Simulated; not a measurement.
# A convergence test on Mg2Ge (Fm-3m): k mesh of the hybrid

How far can the k mesh of the hybrid be lowered for the gap of Mg2Ge (Fm-3m)?

Calculated with the unnamed code; DFT, HSE06, plane waves, PAW; PAW set soft_1.

The database entry behind the starting cell differs from later determinations by our own check (0.1 to 0.3 % short, probably kX units), so it need not match the best structure at ambient conditions.

### 1. Starting point

Symmetry: Fm-3m, No. 225, cubic system. The conventional cell has a = 6.378 Å, b = 6.378 Å, c = 6.378 Å, α = 90.00°, β = 90.00°, γ = 90.00°. Mg has 4 Ge at 2.76 Å nearest. Nearest to Ge lie 8 Mg at 2.76 Å. Farther neighbours are not listed.

The cell and positions come from the Crystallography Open Database and are kept as given unless a step says otherwise.

### 2. k mesh of the hybrid: 2×2×2

Contents of input.yaml:

```yaml
crystal:
  lattice:
    - [0.0, 3.189, 3.189]
    - [3.189, 0.0, 3.189]
    - [3.189, 3.189, 0.0]
  atoms:
    - { symbol: Mg, position: [0.25, 0.25, 0.25] }
    - { symbol: Mg, position: [0.75, 0.75, 0.75] }
    - { symbol: Ge, position: [0.0, 0.0, 0.0] }
kpoints:
  mp_grid: { grid: [2, 2, 2] }
  band_path:
    path:
      - [0.0, 0.0, 0.0]
      - [0.5, 0.0, 0.5]
      - [0.625, 0.25, 0.625]
      - [0.375, 0.375, 0.75]
      - [0.5, 0.5, 0.5]
      - [0.5, 0.25, 0.75]
    npoints: 1
hamiltonian:
  xc: hse06
  pseudopotentials: { kind: paw, paw: { folder: soft_1 } }
scf:
  occupations: { method: fixed }
  n_extra_bands: 5
output:
  eigenvalues: true
```

On the command line:

```console
$ dft run input.yaml --threads 24 --pin off --max-ram 82944MiB --backend cuda --events-out ev --progress --plain --runs-dir out --devices 1 --max-vram 78GiB
```

Numbers of over 12 decimals in the logs are rounded to 6 here.

The log of the run:

```text
scf.n_extra_bands = 5 over 17 filled bands (N_el = 34.0): the run solves 22 bands
exact exchange: scf.exx.singularity resolves to wigner_seitz, which cuts the screened interaction at the faces of the exchange supercell's Wigner-Seitz cell, so that each pair interacts once, at the shortest of its separations (the periodic images that this leaves out come, for a point-like exchange hole, to about 0.039 eV on a filled level). The cut falls within the interaction's reach, and what an exchange supercel [...]
GPUs: using 1 of 1 available (devices: 1).
Engine: dft, aarch64-unknown-linux-gnu
Pseudopotentials: kind: paw
Pseudopotential: Mg, paw, valence charge 10, recommended cutoff 420 eV (normal), soft_1/Mg.paw
Pseudopotential: Ge, paw, valence charge 14, recommended cutoff 420 eV (normal), soft_1/Ge.paw
Functional definition: HSE06
  parameter a = 0.25
  parameter omega = 0.11/bohr
  exchange = pbe_x - a*pbe_x_sr(omega) + a*exact_x_sr(omega)
  correlation = pbe_c
davidson cushion auto → on  (no smearing: the cushion is to keep the highest requested band from converging to the state above it; pin scf.eigensolver.cushion to override)
[...]
Crystal: 3 atoms, lattice volume = 64.862 Å³
Basis set: ecut = 420 eV, 1243 PW (Γ)
Bands: 22, of which v1, the nominal top of the filled ones, is band 17 counted from 1 (16 counted from 0)
Symmetry: 48 space group operations
Space group: Fm-3m (ITA 225), of the structure as read, at distance tolerance 4.0e-5 Å
k-points: 3 of 8
Non-local potential: Mg, projectors of the file, l = 0: 3, l = 1: 2, l = 2: 1
Non-local potential: Ge, projectors of the file, l = 0: 2, l = 1: 2, l = 2: 3, l = 3: 1
PAW form: soft (Blöchl's): semilocal exchange-correlation on the pseudo side does not see the compensation charge
PAW frozen core: Mg, regenerated for the run's functional, and the local potential with it (the file was generated under x = pbe(κ = 0.804, μ = 0.219515), c = pbe(β = 0.066725))
PAW frozen core: Ge, regenerated for the run's functional, and the local potential with it (the file was generated under x = pbe(κ = 0.804, μ = 0.219515), c = pbe(β = 0.066725))
PAW one-centre angular grid: Mg, 110 points (default); XC on 96 Gauss nodes
PAW one-centre angular grid: Ge, 590 points (default); XC on 64 Gauss nodes
Initial density: superposition of atomic densities (chi_scale 0.1, normalization cell, long waves kept (reshape's long-wave potential 0.00 eV rms))
Initial wavefunctions: pseudopotential atomic-orbital guess
[...]
Functional: x = pbe(κ = 0.804, μ = 0.219515), c = pbe(β = 0.066725), warm-up for x = pbe(κ = 0.804, μ = 0.219515) + 0.25 (exact − pbe) at short range (hse, ω = 0.207870 Å⁻¹), c = pbe(β = 0.066725); HSE06 as pw.x's `hse` composes it (authors' and Libxc's form: `xc: wpbeh`)
SCF iter   1: F=—  HF=-8141.305579 eV  |F-HF|=—  |Δ(HF+E_count)|=         —  Δρ=4.11e-2  dr2=1.23e0  ethr=1.00e-1  ⟨swp⟩=6.3  Hψ=202  notcnv=0
preconditioner: auto → none  [insulator: Δε(μ)=0.277 eV  Ē_g=8.065 eV  n_scr=14 (ndim 8)  ℏωp=13.0 eV  f_vac=0.000]
SCF iter   2: F=—  HF=-8141.166313 eV  |F-HF|=—  |Δ(HF+E_count)|=   1.39e-1  Δρ=1.78e-2  dr2=1.57e-1  ethr=3.61e-3  ⟨swp⟩=3.7  Hψ=165  notcnv=0
[...]
SCF iter   7: F=-8141.217818 eV  HF=-8141.217818 eV  |F-HF|=1.06e-7  |Δ(HF+E_count)|=   4.53e-8  Δρ=1.78e-5  dr2=9.24e-8  ethr=2.06e-9  ⟨swp⟩=4.0  Hψ=215  notcnv=0
SCF 1 converged in 7 iterations: F = -8141.217818 eV  dr2 = 9.24e-8
[...]
Exchange kernel: α = 0.2500, screened, ω = 0.2079 Å⁻¹, Wigner–Seitz truncation, v(0) = 795.0242 eV·Å³, q-mesh 2×2×2, nearest image of the exchange supercell L = 9.02 Å, pair-density grid 18×18×18, without the augmentation charges, whose exchange is taken in its separable form by FFT convolution over the k-point mesh (sized by the pseudopotential files, 25×25×25 at the most), smooth part of the exact exchange by density-matrix convolution in up to 269.2 MiB of GPU memory as planned if the GPU has room (build and FFT work areas not counted)
Frozen-core exchange: fock
[...]
eigensolver tolerance schedule calibrated: the retry pair's looser diagonalisation under-reported the residual by θ = 0.38 (0.10/decade); ethr = c·dr2/N_el runs at the constant in force after the calibration composes with the one it found (an armed cap, an earlier calibration), c = 9.4e-2
[...]
SCF 2 stopped early in 6 iterations: F = -8142.869562 eV  dr2 = 2.75e-6
[...]
hybrid outer 1: dexx = +6.029e-3 eV, tail = 6.17e-5 eV
[...]
Exchange kernel: α = 0.2500, screened, ω = 0.2079 Å⁻¹, Wigner–Seitz truncation, v(0) = 795.0242 eV·Å³, q-mesh 2×2×2, nearest image of the exchange supercell L = 9.02 Å, pair-density grid 18×18×18, without the augmentation charges, whose exchange is taken in its separable form by FFT convolution over the k-point mesh (sized by the pseudopotential files, 25×25×25 at the most), smooth part of the exact exchange by density-matrix convolution in up to 269.2 MiB of GPU memory as planned if the GPU has room (build and FFT work areas not counted)
Frozen-core exchange: fock
[...]
SCF 3 converged in 4 iterations: F = -8142.869554 eV  dr2 = 1.59e-8
hybrid outer 2: dexx = +7.716e-7 eV, tail = 1.86e-7 eV, Δε = 2.37e-3 eV (about 2.12e-4 eV left of the loop's levels)
the search or the solves at the SCF's close seem to have found levels that the self-consistency loop had missed (the run counts 1). By its estimate they hold under 1e-12 electrons; where the run keeps them, the occupations were computed again with them
[...]
NSCF: frozen V_eff on 6 k-points
hybrid SCF converged: 2 outer / 10 inner (+7 warm-up), last move |dexx| = 7.72e-7 eV, tail = 1.86e-7 eV
Stability not checked: this state was not tested for a lower state beside it, because the functional holds exact exchange (a hybrid, or Hartree-Fock), whose exchange loop this test does not read (fock_operator; see scf.lower_state_search)
Free energy (F): -8142.869554 eV
Frozen-core exchange: fock
Harris-Foulkes:  -8142.869554 eV  (|F-HF|=1.60e-8)
Internal energy: -8142.869554 eV  (E = F + TS)
E sigma→0 (E₀):  -8142.869554 eV
Fermi energy:    6.756950 eV
--- Per-component energies (eV) ---
  E_band       = -951.629546
  E_kinetic    = 235.964695
  E_local      = -5711.731346  (includes V_loc(G=0)·N_el)
  E_nonlocal   = 607.550420
  E_hartree    = 2273.035042
  E_xc         = -101.597758
  E_vxc        = -108.271143  (∫ρ·V_xc dr)
  E_exx        = -157.051757  (= α·E_x^exact, valence–valence)
  E_paw        = -2486.072853  (= ΣΔE_a)
  E_vpaw       = -207.107555  (= ΣTr[D̂ρ^β])
  E_aug_tail   = -0.000317  (compensation charges beyond the density's cutoff)
  E_ewald      = -2802.530551
  E_core_change = -0.435129  (= ΣΔE_core)
  E_smearing   = -0.000000  (= −TS)
  E_closure    = -0.000000  (closes the sum)
  Σ components = -8142.869554   (vs F -8142.869554, Δ=0.00e0)
--- Band table (eV) ---
  k-point 0: bands = [... 13 lower, -3.9073, 6.7570, 6.7570, 6.7570, 8.7772, 10.1170, 10.1170, 10.1170, ... 1 higher]
  k-point 1: bands = [... 13 lower, -2.4273, 1.4546, 5.9472, 5.9472, 8.4888, 10.0182, 10.0182, 12.2583, ... 1 higher]
  k-point 2: bands = [... 13 lower, -1.8624, 1.8139, 4.5283, 4.5283, 7.3242, 7.7899, 15.6442, 15.6442, ... 1 higher]
```

Elapsed: 2.4 s, on 1 × NVIDIA GB200 (shared by 2 runs) with 24 threads of Arm Neoverse V2, shared host; peak memory 1.2 GiB; 6.6 s of CPU time.

Numbers from this step:

```
gap                     : 0.5672 eV
valence top at          : Γ
conduction bottom at    : X
least direct gap        : 2.020 eV
exact-exchange fraction : 0.25
```

The gap is indirect, with the least direct gap 1.45 eV higher.

### 3. k mesh of the hybrid: 4×4×4

Edit input.yaml of step 2 so:

```diff
@@ -10,3 +10,3 @@
 kpoints:
-  mp_grid: { grid: [2, 2, 2] }
+  mp_grid: { grid: [4, 4, 4] }
   band_path:
```

The log of the run:

```text
[...]
GPUs: using 1 of 1 available (devices: 1).
[...]
device memory: the entry about to start is reckoned to put 2.5 GiB on a device that reports 180.5 GiB free (of which the cap on the GPU budget leaves the run 78.0 GiB)
GPU FFT provider: cuFFT
GPU libraries: cuBLAS 13.8.1, cuFFT 12.4.0, cuSOLVER 12.3.2
GPU matrix products: emulated (plane waves: as basis.precision tells), large ones in fixed point in workspaces of 1.00 GiB
[...]
Fermi energy:    6.638357 eV
[...]
--- Band table (eV; the first three rows and the last of 8) ---
  k-point 0: bands = [... 13 lower, -4.1823, 6.6384, 6.6384, 6.6384, 8.3947, 10.0276, 10.0276, 10.0276, ... 1 higher]
  k-point 1: bands = [... 13 lower, -3.6165, 3.3953, 6.1549, 6.1549, 8.6686, 10.4886, 10.4886, 12.1871, ... 1 higher]
  k-point 2: bands = [... 13 lower, -2.7481, 1.2621, 5.8285, 5.8285, 8.2578, 9.9459, 9.9459, 12.1648, ... 1 higher]
  k-point 7: bands = [... 13 lower, -2.1720, 2.6017, 2.6017, 3.6907, 9.9252, 11.0805, 11.1110, 11.1110, ... 1 higher]
[key lines of the parts left out:]
Free energy (F): -8144.825833 eV
```

Elapsed: 3.6 s, on 1 × NVIDIA GB200 (shared by 2 runs) with 24 threads; peak memory 1.2 GiB.

Numbers from this step:

- gap: 0.5214 eV
- valence top at: Γ
- conduction bottom at: X
- least direct gap: 1.756 eV

The gap is 0.521 eV, −0.046 eV from the run before at this level.

### 4. k mesh of the hybrid: 6×6×6

Edit input.yaml of step 3 so:

```diff
@@ -10,3 +10,3 @@
 kpoints:
-  mp_grid: { grid: [4, 4, 4] }
+  mp_grid: { grid: [6, 6, 6] }
   band_path:
```

The log of the run:

```text
[...]
GPUs: using 1 of 1 available (devices: 1).
[...]
GPU FFT provider: cuFFT
GPU libraries: cuBLAS 13.8.1, cuFFT 12.4.0, cuSOLVER 12.3.2
[...]
Crystal: 3 atoms, lattice volume = 64.862 Å³
Basis set: ecut = 420 eV, 1243 PW (Γ)
Bands: 22, of which v1, the nominal top of the filled ones, is band 17 counted from 1 (16 counted from 0)
[... 1 set-up line as in the run before ...]
[...]
k-points: 16 of 216
[...]
Fermi energy:    6.622694 eV
[...]
--- Band table (eV; the first three rows and the last of 16) ---
  k-point 0: bands = [... 13 lower, -4.2211, 6.6227, 6.6227, 6.6227, 8.3394, 10.0181, 10.0181, 10.0181, ... 1 higher]
  k-point 1: bands = [... 13 lower, -3.9606, 4.5998, 6.3513, 6.3513, 8.8606, 10.4542, 10.4542, 11.0757, ... 1 higher]
  k-point 2: bands = [... 13 lower, -3.2865, 2.3044, 5.9638, 5.9638, 8.4143, 10.2359, 10.2359, 12.4265, ... 1 higher]
  k-point 15: bands = [... 13 lower, -2.2298, 2.0498, 3.2735, 3.8142, 8.8174, 9.4987, 12.3869, 12.8849, ... 1 higher]
[key lines of the parts left out:]
Free energy (F): -8144.964215 eV
```

Wall time 4.2 s (1 × NVIDIA GB200 (shared by 2 runs) with 24 threads); peak memory 1.3 GiB.

This step gave:

- gap: 0.5168 eV
- valence top at: Γ
- conduction bottom at: X
- least direct gap: 1.717 eV

The gap is 0.517 eV, −0.005 eV from the run before at this level.

### 5. The series

Differences are against the last row; a negative gap means that bands overlap, and a run with a band path holds that path's time. Times are wall times on 1 × NVIDIA GB200 (shared by 2 runs) with 24 threads of Arm Neoverse V2, shared host, good to a factor of about two.

| k mesh of the hybrid | gap (eV) | direct gap (eV) | gap error (eV) | energy error (meV/atom) | irreducible k | time |
| --- | --- | --- | --- | --- | --- | --- |
| 2×2×2 | 0.567 | 2.020 | +0.050 | +698.2 | 3 | 2.4 s |
| 4×4×4 | 0.521 | 1.756 | +0.005 | +46.1 | 8 | 3.6 s |
| 6×6×6 | 0.517 | 1.717 | +0.000 | +0.0 | 16 | 4.2 s |

### 6. What came out

- 2×2×2: 0.567 eV
- 4×4×4: 0.521 eV
- 6×6×6: 0.517 eV

The gap holds to 0.02 eV from 4×4×4 on. At 2×2×2 the gap is off by +0.050 eV and the energy by +698 meV/atom. The gap is read over the mesh and added points near the edges, so meshes differ mainly through the density and, for a hybrid, the exchange operator.

[Paths, hosts, dates, memory and timing lines, banners, echoed tables and standing remarks are left out of the program output.]

[Logs are printed without paths, hosts, clocks, repeated set-up lines and the standing remarks that a program may print on its own settings, such as how far it seeks lower states.]

[Runs of the session that timed out or met a known fault of the program may be left out.]

[Cells called generated may have been cut or substituted from an entry of the Crystallography Open Database or the Materials Project.]

[Hosts, paths, dates, database ids (printed as entryN), source tags and the programs' standing remarks are cut or masked in the printed files.]
